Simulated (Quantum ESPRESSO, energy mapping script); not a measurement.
# Exchange couplings of NiO from collinear total energies, tested on a third spin arrangement

Simulations of spin waves or of magnetic order in NiO need the exchange couplings between Ni moments. A total-energy calculation gives only the energies of whole arrangements. We extract the couplings of the two nearest shells from two such energies, and test them by predicting the energy of an arrangement that was not used.

## From arrangements to couplings

We describe each Ni moment by a unit vector $\mathbf e_i$ and write

$$E=-\sum_{i\ne j}J_{ij}\,\mathbf e_i\cdot\mathbf e_j .$$

The sum runs over ordered pairs, so each pair is counted twice, and $J>0$ favours parallel moments. Two approximations enter here: the moments keep their length, and the couplings act between pairs and do not depend on the arrangement.

With $z_n$ neighbours in shell $n$, the parallel state has the energy $-\sum_n z_nJ_n$ per Ni atom. Turning a neighbour over changes $\mathbf e_i\cdot\mathbf e_j$ from $+1$ to $-1$. An arrangement $X$ in which an atom has on average $n_{Xn}$ antiparallel neighbours in shell $n$ therefore lies above the parallel state by

$$\Delta E_X=2\sum_n n_{Xn}J_n$$

per Ni atom. The third approximation is to keep only two shells. Two energies, $\Delta E_A$ and $\Delta E_B$, then fix the two unknowns:

$$J_1=\frac{\Delta E_A\,n_{B2}-\Delta E_B\,n_{A2}}{2D},\qquad J_2=\frac{\Delta E_B\,n_{A1}-\Delta E_A\,n_{B1}}{2D},$$

$$D=n_{A1}n_{B2}-n_{A2}n_{B1}.$$

## The couplings of NiO

The starting structure for the calculations came from the Crystallography Open Database. The inputs are the following.

| quantity | symbol | value | unit | origin |
| --- | --- | --- | --- | --- |
| energy of arrangement A (4 atoms in the cell) less the parallel state, per Ni atom | $\Delta E_A$ | 7.384 | meV | computed [1] |
| energy of arrangement B (4 atoms in the cell) less the parallel state, per Ni atom | $\Delta E_B$ | −79.83 | meV | computed [1] |
| moment on Ni in the parallel state (atomic sphere) | $m$ | 1.76 | μB | computed [1] |
| largest change of the moment between the arrangements | $\delta m$ | 2.4 | % | computed [1] |

[1] Computed: Quantum ESPRESSO, PBE+U (U − J: Ni 7.5 eV), smearing 0.05 eV, collinear, self-consistent, no spin-orbit coupling.

Constants: $k_B$ = 8.6173×10⁻⁵ eV/K.

The neighbours are counted from the cells.

Ni–Ni shells and the mean number of antiparallel neighbours of one Ni atom in each arrangement (counted from the cells):

| shell | distance (Å) | neighbours z | antiparallel in A | antiparallel in B | antiparallel in C |
| --- | --- | --- | --- | --- | --- |
| 1 | 2.950 | 12 | 8 | 6 | 6.667 |
| 2 | 4.172 | 6 | 0 | 6 | 2.667 |
| 3 | 5.109 | 24 | 16 | 12 | 8 |

The determinant is

$$D=8\times6-0\times6=48 .$$

It is not zero, so the two arrangements carry independent information. The couplings are

$$J_1=\frac{7.384\times6-(-79.83)\times0}{2\times48}\ \text{meV}=0.4615\ \text{meV},$$

$$J_2=\frac{(-79.83)\times8-7.384\times6}{2\times48}\ \text{meV}=-7.114\ \text{meV}.$$

The nearest neighbours couple weakly and parallel, the second neighbours strongly and antiparallel. This is the expected pattern of superexchange in rock salt: second neighbours face each other across an oxygen ion in a straight Ni–O–Ni line, while the path between nearest neighbours bends through a right angle.

## The prediction for arrangement C

$$\Delta E_C=2\,(6.667\times0.4615+2.667\times(-7.114))\ \text{meV}=-31.79\ \text{meV per Ni atom}.$$

## Two conversions

At high temperature, a moment feels its neighbours through their mean value $\langle\mathbf e\rangle$, with the energy $-2\sum_n z_nJ_n\,\langle\mathbf e\rangle\cdot\mathbf e_i$. A classical unit vector in a weak field $\mathbf h$ (in energy units) responds with $\langle\mathbf e\rangle=\mathbf h/3k_BT$. The susceptibility then diverges formally at the Curie–Weiss temperature

$$k_B\theta=\tfrac23\sum_n z_nJ_n,$$

$$\theta=\frac{2\,(12\times0.4615+6\times(-7.114))\times10^{-3}\ \text{eV}}{3\times8.6173\times10^{-5}\ \text{eV/K}}=-287\ \text{K}.$$

This value belongs to classical vectors. For a quantum spin $S$, the mean square of one component, in units of $S^2$, is $(S+1)/3S$ instead of $1/3$. For the spin 1 of a Ni$^{2+}$ ion, the same couplings give a $\theta$ twice as large.

Another common convention is $H=\sum J'\,\mathbf S_i\cdot\mathbf S_j$ with each pair counted once, so that $J'=-2J/S^2$. Taking $S=m/2$ from the sphere moment, we find

$$J_1'=\frac{-2\times0.4615\ \text{meV}}{(1.76/2)^2}=-1.19\ \text{meV}.$$

The atomic sphere misses part of the moment. With the full spin 1 the magnitude would be smaller by a little over a fifth.

## How well the two shells do

| quantity | this estimate | held against | unit | estimate less reference |
| --- | --- | --- | --- | --- |
| energy of arrangement C (6 atoms in the cell) less the parallel state, per Ni atom | −31.79 | −35.25 (a) | meV | +3.5 (+9.8 %) |

(a) Full calculation, as in [1].

The reference is a full calculation at the same level as the inputs. The comparison therefore tests the mapping onto pair couplings and not the choice of $U$, on which the size of the superexchange depends. The model has the right sign and scale, but it makes arrangement C too shallow by 3.5 meV. Couplings fitted to all the computed arrangements, C included, show what was left out.

For reference: couplings fitted to all arrangements computed (exactly, where there are no more energies than couplings) (computed: Quantum ESPRESSO, PBE+U (U − J: Ni 7.5 eV), smearing 0.05 eV, collinear, self-consistent, no spin-orbit coupling):

| distance (Å) | neighbours | J (meV) |
| --- | --- | --- |
| 2.950 | 12 | 0.4308 |
| 4.172 | 6 | −7.130 |
| 5.109 | 24 | 0.01828 |
| 5.900 | 12 | −0.2441 |

The third shell is the obvious suspect, but it is nearly innocent. In both A and B it has exactly twice as many antiparallel neighbours as the first shell, so our $J_1$ is really $J_1+2J_3$, and $J_2$ is untouched. In C the third shell has 8 antiparallel neighbours where this proportion would give about 13. With the fitted $J_3$, the discrepancy is worth only about 0.2 meV.

The fourth shell matters more, because A and B cannot see it. Its neighbours are reached by taking each nearest-neighbour step twice. The cells of A and B hold two Ni atoms, so a double step always returns to the starting sublattice, and all fourth neighbours are parallel. The cell of C holds three Ni atoms, two with one sign and one with the other. There a double step returns only if the single step did, and two thirds of the pairs on different sublattices are antiparallel. Hence $n_{C4}=n_{C1}=6.667$, and the missing energy is roughly

$$2\times6.7\times(-0.24)\ \text{meV}\approx-3.2\ \text{meV}.$$

Together the two shells account for the miss in sign and size. Since the fit includes C, this is a consistency argument and not an independent proof. The remaining arrangements, which also entered the fit, point the same way.

Arrangements: antiparallel neighbours in the three nearest shells and energy over the parallel state: the other members of the series, which the estimate doesn't use (computed: Quantum ESPRESSO 7.5, PBE+U, plane waves, collinear spin; energies in eV, moments in spheres):

| n₁ | n₂ | n₃ | ΔE (meV a magnetic atom) |
| --- | --- | --- | --- |
| 4.000 | 4.000 | 12.00 | −55.36 |
| 5.333 | 1.333 | 16.00 | −16.25 |

Our two couplings put these at roughly $-53$ and $-14$ meV, again too shallow, by about 2 meV each. Five energies fitted with four couplings leave little room to separate a fourth-shell coupling from four-spin terms, which could be partly absorbed in it. In A, B and C the Ni moment differs from that of the parallel state by at most 2.4 %, which supports the rigid-moment assumption without making it exact. For NiO, then, the two-shell model is reliable for the dominant $J_2$, but not for energy differences of a few meV, where the fourth shell counts.

Wall times in the study that this comes from, which may hold more runs than are used here (Quantum ESPRESSO's pw.x, SCF, PBE+U, spin-polarised, NiO, cutoff 612.3 eV), all on 4 MPI ranks of Arm Neoverse V1, shared host:

| atoms | k-mesh | runs | wall time |
| --- | --- | --- | --- |
| 4 | 7×7×5 | 2 | 17 to 18 s each |
| 4 | 8×8×8 | 2 | 40 to 45 s each |
| 6 | 8×8×3 | 2 | 38 to 45 s each |
| 6 | 7×7×7 | 2 | 55 to 56 s each |
| 6 | 8×8×8 | 2 | 2.4 to 2.7 min each |
